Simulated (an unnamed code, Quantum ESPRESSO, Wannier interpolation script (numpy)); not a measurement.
## Spin Hall response of InRh

Wanted: a Wannier model of InRh with spin–orbit coupling and its spin Hall conductivity.

Method: PBE with U = 3 eV on Rh, plane waves, spinors with spin–orbit coupling; Wannier interpolation on the unnamed code's states.

### Step 1. The structure

It takes space group Pm-3m (No. 221, cubic). Conventional cell: a = 3.196 Å, b = 3.196 Å, c = 3.196 Å, α = 90.00°, β = 90.00°, γ = 90.00°. Nearest to In lie 8 Rh at 2.77 Å. Rh has 8 In at 2.77 Å nearest. Farther neighbours are not listed.

The cell is taken from the Crystallography Open Database. 

### Step 2. SCF on spinors

Without spin–orbit coupling the spin Hall conductivity of a non-magnetic crystal vanishes, so the run uses two-component states. It also sets the energy scale for the windows of the Wannier step. A path through the zone is solved too, as a test for the model.

The input, input.yaml:

```yaml
crystal:
  lattice:
    - [3.196, 0.0, 0.0]
    - [0.0, 3.196, 0.0]
    - [0.0, 0.0, 3.196]
  atoms:
    - { symbol: In, position: [0.5, 0.5, 0.5] }
    - { symbol: Rh, position: [0.0, 0.0, 0.0] }
kpoints:
  mp_grid: { grid: [7, 7, 7] }
  band_path:
    path:
      - [0.0, 0.0, 0.0]
      - [0.0, 0.5, 0.0]
      - [0.5, 0.5, 0.0]
      - [0.0, 0.0, 0.0]
      - [0.5, 0.5, 0.5]
      - [0.0, 0.5, 0.0]
    npoints: 15
scf:
  occupations: { method: fermi_dirac, width: 0.05 }
  n_extra_bands: 16
  max_iter: 120
  convergence: { dr2_threshold: 1.0e-06 }
hamiltonian:
  xc: pbe
  hubbard: { sites: [{ species: Rh, l: d, u_eff: 3.0 }], double_counting: fll }
magnetization:
  noncollinear: true
  spin_orbit: true
output:
  write_bands: true
  eigenvalues: true
checkpoint:
  write: ck
```

Command:

```sh
$ dft run input.yaml --threads 2 --pin off --max-ram 6144MiB --backend cpu --events-out ev --progress --plain --runs-dir out
```

Numbers of over 12 decimals in the logs are rounded to 6 here.

What it wrote:

```text
In: projections on atomic orbitals take those of the free atom [Kr] 4d10 5s2 5p1, of charge +0.00 (hamiltonian.pseudopotentials.projection_atoms); the dataset's partial waves leave at most 1.3e-7 of an orbital's norm unspanned inside its sphere
Rh: projections on atomic orbitals take those of the free atom [Ar 3d10] 4s2 4p6 4d8 5s1, of charge +0.00 (hamiltonian.pseudopotentials.projection_atoms); the dataset's partial waves leave at most 4.4e-8 of an orbital's norm unspanned inside its sphere
scf.n_extra_bands = 16 over 30 filled bands (N_el = 30.0): the run solves 46 bands
Engine: dft, aarch64-unknown-linux-gnu
Pseudopotentials: kind: paw_fr
Pseudopotential: In, paw_fr, valence charge 13, recommended cutoff 420 eV (normal), In.paw#standard-fr
Pseudopotential: Rh, paw_fr, valence charge 17, recommended cutoff 420 eV (normal), Rh.paw#standard-fr
Functional definition: PBE
  parameter kappa = 0.804
  parameter beta = 0.066725
  exchange = pbe_x(kappa = kappa, mu = beta*pi^2/3)
  correlation = pbe_c(beta = beta)
non-collinear run that drives no moment, with spin-orbit: no starting moment large enough to seed its density (crystal.atoms[].spin), no starting occupations that ask for one, no magnetisation constraint and no magnetic field, so the semilocal B_xc is pinned to zero
Crystal: 2 atoms, lattice volume = 32.645 Å³
Basis set: ecut = 420 eV, 619 PW (Γ)
Bands: 46, of which v1, the nominal top of the filled ones, is band 30 counted from 1 (29 counted from 0)
Symmetry: 48 space group operations + 48 with time reversal
Magnetic group: BNS 221.93 (UNI 1595), of the structure as read, at distance tolerance 3.2e-5 Å
k-points: 20 of 343
Projection manifold: j_resolved (fully-relativistic pseudo-atomic orbitals)
Non-local potential: In, projectors of the file, l = 0: 2, l = 1: 4, l = 2: 4, l = 3: 4
Non-local potential: Rh, projectors of the file, l = 0: 3, l = 1: 4, l = 2: 4, l = 3: 2
PAW form: soft (Blöchl's): semilocal exchange-correlation on the pseudo side does not see the compensation charge
PAW one-centre angular grid: In, 590 points (default); XC on 64 Gauss nodes
PAW one-centre angular grid: Rh, 590 points (default); XC on 96 Gauss nodes
Initial density: superposition of atomic densities (chi_scale 0.1, normalization cell, long waves kept (reshape's long-wave potential 0.00 eV rms))
Initial wavefunctions: pseudopotential atomic-orbital guess
Functional: x = pbe(κ = 0.804, μ = 0.219515), c = pbe(β = 0.066725)
SCF iter   1: F=—  HF=-12003.783020 eV  |F-HF|=—  |Δ(HF+E_count)|=         —  Δρ=7.74e-2  dr2=1.98e0  dr2_m=0.00e0 (ungated)  ethr=3.10e-3  |M|=0.00e0 ∫|m|=0.00e0 μB  |m|>n=0.0e0 m-floor=0.0e0 τ_xc=0.0e0  β_m=0.30  ⟨swp⟩=6.8  Hψ=4298  notcnv=0  defer=64
preconditioner: auto → none  [insulator: Δε(μ)=0.359 eV  Ē_g=18.014 eV  σ=0.050 eV  W_gap=0.56  n_scr=6 (ndim 8)  ℏωp=30.5 eV  f_vac=0.000  D(μ)=1.70/eV (n_scr^D=18)  ε∞_Penn≈3.9]
SCF iter   2: F=—  HF=-12003.455925 eV  |F-HF|=—  |Δ(HF+E_count)|=   3.27e-1  Δρ=2.62e-2  dr2=2.60e-1  dr2_m=0.00e0 (ungated)  ethr=3.10e-3  |M|=0.00e0 ∫|m|=0.00e0 μB  |m|>n=0.0e0 m-floor=0.0e0 τ_xc=0.0e0  β_m=0.28  ⟨swp⟩=2.0  Hψ=1422  notcnv=0  defer=178
SCF iter   3: F=—  HF=-12003.427975 eV  |F-HF|=—  |Δ(HF+E_count)|=   2.79e-2  Δρ=1.76e-2  dr2=5.06e-2  dr2_m=0.00e0 (ungated)  ethr=8.66e-4  |M|=0.00e0 ∫|m|=0.00e0 μB  |m|>n=0.0e0 m-floor=0.0e0 τ_xc=0.0e0  β_m=0.54  ⟨swp⟩=2.0  Hψ=1134  notcnv=0  defer=182
SCF iter   4: F=—  HF=-12003.445691 eV  |F-HF|=—  |Δ(HF+E_count)|=   1.77e-2  Δρ=1.87e-3  dr2=9.40e-4  dr2_m=0.00e0 (ungated)  ethr=1.69e-4  |M|=0.00e0 ∫|m|=0.00e0 μB  |m|>n=0.0e0 m-floor=0.0e0 τ_xc=0.0e0  β_m=0.55  ⟨swp⟩=2.4  Hψ=1286  notcnv=0  defer=182
SCF iter   5: F=—  HF=-12003.445818 eV  |F-HF|=—  |Δ(HF+E_count)|=   1.28e-4  Δρ=4.25e-4  dr2=3.52e-5  dr2_m=0.00e0 (ungated)  ethr=3.13e-6  |M|=0.00e0 ∫|m|=0.00e0 μB  |m|>n=0.0e0 m-floor=0.0e0 τ_xc=0.0e0  β_m=0.68  ⟨swp⟩=2.6  Hψ=1320  notcnv=0  defer=182
SCF iter   6: F=-12003.445828 eV  HF=-12003.445829 eV  |F-HF|=2.39e-7  |Δ(HF+E_count)|=   1.03e-5  Δρ=4.27e-5  dr2=6.74e-7  dr2_m=0.00e0 (ungated)  ethr=3.33e-9  |M|=0.00e0 ∫|m|=0.00e0 μB  |m|>n=0.0e0 m-floor=0.0e0 τ_xc=0.0e0  ⟨swp⟩=8.3  Hψ=4366  notcnv=0
SCF 1 converged in 6 iterations: F = -12003.445828 eV  dr2 = 6.74e-7
  greatest PAW one-centre occupation: 1.000 electrons in one spin orbital (limit 2), on the Rh atom at site 1 (counted from 0), in its partial waves of l = 0
NSCF: frozen V_eff on 76 k-points
SCF converged after 6 iterations
Magnetization: |M| = 0.0000 μB,  M = (+0.0000, +0.0000, +0.0000) μB
Absolute magnetization: 0.0000 μB (∫|m|)
  site 0: m = (+0.0000, +0.0000, +0.0000) μB, |m| = 0.0000 μB  (R = 1.14 Å)
  site 1: m = (+0.0000, +0.0000, +0.0000) μB, |m| = 0.0000 μB  (R = 1.14 Å)
Free energy (F): -12003.445828 eV
Harris-Foulkes:  -12003.445829 eV  (|F-HF|=2.39e-7)
Internal energy: -12003.434530 eV  (E = F + TS)
E sigma→0 (E₀):  -12003.440179 eV
Entropy (-TS):   -0.011298 eV (-5.649 meV/atom)
Fermi energy:    17.991339 eV
--- Per-component energies (eV) ---
  E_band       = -76.793585
  E_kinetic    = 825.544194
  E_local      = -2627.358816  (includes V_loc(G=0)·N_el)
  E_nonlocal   = 726.270276
  E_hartree    = 984.938358
  E_xc         = -438.817527
  E_vxc        = -380.170288  (∫ρ·V_xc dr)
  E_hubbard    = 1.721150  (on-site DFT+U / exact-exchange correction)
  E_vhub       = -9.559864  (the Hubbard potential's part of the band-sum identity)
  E_paw        = -7749.806899  (= ΣΔE_a)
  E_vpaw       = -581.376746  (= ΣTr[D̂ρ^β])
  E_aug_tail   = 0.000898  (compensation charges beyond the density's cutoff)
  E_ewald      = -3725.926164
  E_smearing   = -0.011298  (= −TS)
  E_closure    = -0.000000  (closes the sum)
  Σ components = -12003.445828   (vs F -12003.445828, Δ=0.00e0)
--- Hubbard shell moments (per corrected site; Tr N, ν in electrons; μ in μ_B) ---
  shell 0: Tr N=8.6689  μ_S=(-0.0000, -0.0000, +0.0000)  μ_L=(+0.0000, -0.0000, +0.0000)  μ=(+0.0000, -0.0000, +0.0000)  ν=0.0455 (axis n/a)
--- Band table (eV; the first three rows and the last of 20) ---
  k-point 0: bands = [... 26 lower, 16.2397, 16.2397, 16.5045, 16.5045, 22.2683, 22.2683, 23.0617, 23.0617, ... 12 higher]
  k-point 1: bands = [... 26 lower, 16.0311, 16.0311, 16.3568, 16.3568, 21.0801, 21.0801, 23.3270, 23.3270, ... 12 higher]
  k-point 2: bands = [... 26 lower, 15.4564, 15.4564, 16.2708, 16.2708, 18.8528, 18.8528, 25.1812, 25.1812, ... 12 higher]
  k-point 19: bands = [... 26 lower, 16.9779, 16.9779, 18.8938, 18.8938, 20.3909, 20.3909, 22.0455, 22.0455, ... 12 higher]
Occupation matrices written to <dir>
```

Wall time 11 s (2 threads of Arm Neoverse V2, shared host); peak memory 0.51 GiB; 21 s of CPU time.

Numbers from this step:

| Item | Value |
| --- | --- |
| Fermi energy | 17.99 eV |

The run, held to time reversal, converged; its Fermi energy lies at 17.99 eV on this program's zero.

### Step 3. Overlaps and projections

Hall sums need up to millions of k-points, far too many to solve directly. Wannier functions carry the Hamiltonian from a coarse mesh to any point. States in the frozen window are kept exactly on the mesh, and the wide outer window gives the s and p orbitals states to project on.

Trial orbitals: In 5s, In 5p, Rh 5s, Rh 5p and Rh 4d (26 spinor functions). The windows are counted from the Fermi energy of the run before: outer to 38.7 eV above it, frozen to 3.0 eV.

input.yaml, the sections that differ from step 2:

```yaml
kpoints:
  mp_grid: { grid: [7, 7, 7] }
checkpoint:
  read: ck
output:
  wannier:
    kmesh: [4, 4, 4]
    projections:
      - { species: In, l: s, shell: 5 }
      - { species: In, l: p, shell: 5 }
      - { species: Rh, l: s, shell: 5 }
      - { species: Rh, l: p, shell: 5 }
      - { species: Rh, l: d, shell: 4 }
    seedname: w
    disentanglement: { window: [7.6, 56.65], frozen_window: [7.6, 20.99] }
# crystal, scf, hamiltonian, magnetization: as in step 2
```

What it wrote:

```text
[...]
Rh: the file doesn't list 5p, so it is added from the neutral free atom; the dataset's partial waves leave at most 4.2e-5 of an orbital's norm unspanned inside its sphere
[...]
Crystal: 2 atoms, lattice volume = 32.645 Å³
Basis set: ecut = 420 eV, 619 PW (Γ)
Bands: 46, of which v1, the nominal top of the filled ones, is band 30 counted from 1 (29 counted from 0)
Symmetry: 48 space group operations + 48 with time reversal
[...]
k-points: 20 of 343
Projection manifold: j_resolved (fully-relativistic pseudo-atomic orbitals)
[...]
Stability of the state it starts from, as read at its close in the noncollinear treatment: not read negative (Ritz values of 1 − χ₀K, real part plus size of imaginary part, from 0.99 to 3.9, by its mixing steps under the symmetry group of the SCF that read it)
[...]
iter 1 solved again at ethr=1.62e-6 eV; its pass at ethr=3.10e-3 eV (dr2=4.85e-4 eV) is discarded
SCF iter   1: F=—  HF=-12003.445828 eV  |F-HF|=—  |Δ(HF+E_count)|=         —  Δρ=4.30e-5  dr2=6.82e-7  dr2_m=0.00e0 (ungated)  ethr=1.62e-6  |M|=0.00e0 ∫|m|=0.00e0 μB  |m|>n=0.0e0 m-floor=0.0e0 τ_xc=0.0e0  β_m=0.30  ⟨swp⟩=4.0  Hψ=6468  notcnv=0
eigensolver tolerance schedule: the retry pair's looser diagonalisation over-reported the residual by 709.39 of it (diagonalisation noise at 0.59 of the residual, at the tolerance the schedule requests for it); recorded, not acted on — ethr = c·dr2/N_el stays at c = 1.0e-1
[...]
SCF iter   2: F=-12003.445829 eV  HF=-12003.445829 eV  |F-HF|=1.12e-7  |Δ(HF+E_count)|=   1.34e-7  Δρ=2.18e-5  dr2=6.87e-8  dr2_m=0.00e0 (ungated)  ethr=2.27e-9  |M|=0.00e0 ∫|m|=0.00e0 μB  |m|>n=0.0e0 m-floor=0.0e0 τ_xc=0.0e0  ⟨swp⟩=6.0  Hψ=3265  notcnv=0
SCF 1 converged in 2 iterations: F = -12003.445829 eV  dr2 = 6.87e-8
[...]
NSCF: frozen V_eff on 12 k-points
WARN: eigensolver did not converge (k=10): 2 band(s) unlocked after 20 sweeps at ethr=2.11e-12 eV (storage-precision floor; scheduled 1.00e-12 eV) (lowest unlocked band 44, counted from 0; max residual 1.94e-4 eV among the unlocked bands, 1.94e-4 eV over every band; other slots of this pass that fall short are told together in one closing line; warning suppressed until the next SCF loop or pass starts)
WARN: eigensolver did not converge in 2 slots of this pass, the one above among them; of largest residual over every band (k=11): 2 band(s) unlocked (lowest unlocked band 44, counted from 0; max residual 2.41e-3 eV among the unlocked bands, 2.41e-3 eV over every band); of lowest unlocked band (k=10): band 44
the Wannier pass solved 12 of the 64 points of its mesh, and has the states at the others by symmetry: states obtained by the crystal's operations at points that were solved too leave a residual of 2.81e-13 eV (read by the count's bands and the next), within 5.56e-6 eV
[...]
SCF converged after 2 iterations
Magnetization: |M| = 0.0000 μB,  M = (+0.0000, +0.0000, +0.0000) μB
Absolute magnetization: 0.0000 μB (∫|m|)
  site 0: m = (+0.0000, +0.0000, +0.0000) μB, |m| = 0.0000 μB  (R = 1.14 Å)
  site 1: m = (+0.0000, +0.0000, +0.0000) μB, |m| = 0.0000 μB  (R = 1.14 Å)
Free energy (F): -12003.445829 eV
[...]
Internal energy: -12003.434529 eV  (E = F + TS)
E sigma→0 (E₀):  -12003.440179 eV
Entropy (-TS):   -0.011300 eV (-5.650 meV/atom)
Fermi energy:    17.991835 eV
[...]
--- Hubbard shell moments (per corrected site; Tr N, ν in electrons; μ in μ_B) ---
  shell 0: Tr N=8.6687  μ_S=(-0.0000, -0.0000, +0.0000)  μ_L=(-0.0000, +0.0000, +0.0000)  μ=(-0.0000, +0.0000, +0.0000)  ν=0.0455 (axis n/a)
--- Band table (eV; the first three rows and the last of 20) ---
  k-point 0: bands = [... 26 lower, 16.2403, 16.2403, 16.5050, 16.5050, 22.2682, 22.2682, 23.0617, 23.0617, ... 12 higher]
  k-point 1: bands = [... 26 lower, 16.0316, 16.0316, 16.3574, 16.3574, 21.0801, 21.0801, 23.3269, 23.3269, ... 12 higher]
  k-point 2: bands = [... 26 lower, 15.4569, 15.4569, 16.2714, 16.2714, 18.8530, 18.8530, 25.1812, 25.1812, ... 12 higher]
  k-point 19: bands = [... 26 lower, 16.9785, 16.9785, 18.8937, 18.8937, 20.3909, 20.3909, 22.0456, 22.0456, ... 12 higher]
Occupation matrices written to <dir>
```

Elapsed: 16 s, on 2 threads; peak memory 0.61 GiB; 31 s of CPU time.

The run warns that some states missed the solver's threshold; the test on the path below shows whether that reached the model.

The run wrote the overlaps, projections and energies for the next step.

### Step 4. Sums over the zone

Now the model is summed over the zone. Several meshes show the convergence; the finer ones use the symmetry of the state to skip equivalent points.

A script picks the subspace from the projections, lowers the spread by a short descent, and takes spin and orbital operators from the orthonormalised projections. Pairs of states closer than 0.02 eV are damped in the spin and orbital sums (the key broadening serves the optics alone). Meshes are rounded to multiples of the Wannier mesh, and the results are averaged over the point group, which imposes its zeros and equalities. The tops of the windows are set anew from the energies on the Wannier mesh. 

The input, berry.in:

```
seed = w
model = projections
fermi_energy = 17.99134
temperature = 100
threads = 2
electrons = 12
meshes = 32 32 32  64 64 64  100 100 100
reduce_mesh = true
outer_window = 7.6 55.44
frozen_window = 7.6 20.99
subspace_iterations = 15
spread_steps = 150
start = atomic
broadening = 0.2
bands_file = bands.tsv
path = 0 0 0  0 0.5 0  0.5 0.5 0  0 0 0  0.5 0.5 0.5  0 0.5 0
check_window = 1.5
```

Command:

```sh
$ python berry.py berry.in
```

What it wrote:

```text
Wannier interpolation of Berry-phase quantities

 bands 84, functions 26, k-points 64 (4 4 4), neighbours 6
 states in the outer window: 56 to 64; frozen: 12 to 16
 subspace: Omega_I = 22.7439 A^2 after 15 iterations; least singular value of the projections 8.73e-02; spread descent 29 steps; share on the trial orbitals 0.9828
 total spread 36.9050 A^2
   n      centre (A)                     spread (A^2)
   1    1.5980    1.5980    1.5980     1.4944
   2    1.5980    1.5980    1.5980     1.4944
   3    1.5980    1.5980    1.5980     1.6322
   4    1.5980    1.5980    1.5980     1.6322
   5    1.5980    1.5980    1.5980     1.6323
   6    1.5980    1.5980    1.5980     1.6323
[...]
sums are averaged over 96 operations of the point group (48 with time reversal)
 Fermi level of the model for 12 electrons at 100 K: 17.9177 eV (-74 meV from the typed one)

 bands on the path within 1.5 eV of the Fermi level: miss against the run's own, r.m.s. 53.2 meV, largest 239 meV (312 levels)
 model ready after 6 s

 anomalous Hall conductivity at the Fermi level (S/cm)
   mesh            T = 0: yz          zx          xy    |  T: yz          zx          xy       seconds   points summed
   32   32   32          0.0         0.0         0.0  |         0.0         0.0         0.0      17.3     32768
   64   64   64          0.0         0.0         0.0  |         0.0         0.0         0.0       5.6     10560
  100  100  100          0.0         0.0         0.0  |         0.0         0.0         0.0      15.0     29120
 mesh 32 32 32: spin Hall z:xy x:yz y:zx     180.0     180.0     180.0; orbital     720.9     720.9     720.9; Nernst   0.000   0.000   0.000
 mesh 64 64 64: spin Hall z:xy x:yz y:zx     179.4     179.4     179.4; orbital     725.1     725.1     725.1; Nernst   0.000   0.000   0.000
 mesh 100 100 100: spin Hall z:xy x:yz y:zx     179.3     179.3     179.3; orbital     727.0     727.0     727.0; Nernst   0.000   0.000   0.000
 largest part removed by the averaging on the shifted mesh 32 32 32 (noise of model and mesh): ahc 0, shc 3, ohc 25

 at the Fermi level, T = 100 K: states below 11.999, density of states 2.016 /eV a cell
[...]
plasma energies xx yy zz (eV):    5.182    5.182    5.182
[...]
spin Hall conductivity ((hbar/e) S/cm); rows current, columns field
   x         0.0        0.0        0.0
             0.0        0.0      179.3
             0.0     -179.3        0.0
   y         0.0        0.0     -179.3
             0.0        0.0        0.0
           179.3        0.0        0.0
   z         0.0      179.3        0.0
          -179.3        0.0        0.0
             0.0        0.0        0.0
 orbital (atom-centred) Hall conductivity ((hbar/e) S/cm); rows current, columns field
   x         0.0        0.0        0.0
             0.0        0.0      727.0
             0.0     -727.0        0.0
   y         0.0        0.0     -727.0
             0.0        0.0        0.0
           727.0        0.0        0.0
   z         0.0      727.0        0.0
          -727.0        0.0        0.0
             0.0        0.0        0.0
[...]
done after 44 s
```

The job ended after 44 s (2 threads; peak memory 0.26 GiB).

The model misses the run's bands near the Fermi energy by more than 50 meV r.m.s. or 400 meV, so its sums are not taken as properties.

Numbers from this step:

- least singular value of the projections: 0.08733
- miss along the path near the Fermi energy, r.m.s.: 0.05318 eV
- miss along the path near the Fermi energy, largest: 0.2386 eV

(Part 1 of 2 ends here.)

[Logs and program files are shortened in this print: banners, set-up blocks, solver, clock and traceback lines can be left out without a mark of their own.]

[Logs are printed without paths, hosts, clocks, repeated set-up lines and the standing remarks that a program may print on its own settings, such as how far it seeks lower states.]

[Hosts, paths, dates, database ids (printed as entryN), source tags and the programs' standing remarks are cut or masked in the printed files.]

[Where a cell is said to come from a database of computed structures, the database is the Materials Project.]

[Lattice constants of own cells that a recipe calls measured were typed without a cited source.]

[This study's Quantum ESPRESSO runs used version 7.5.]
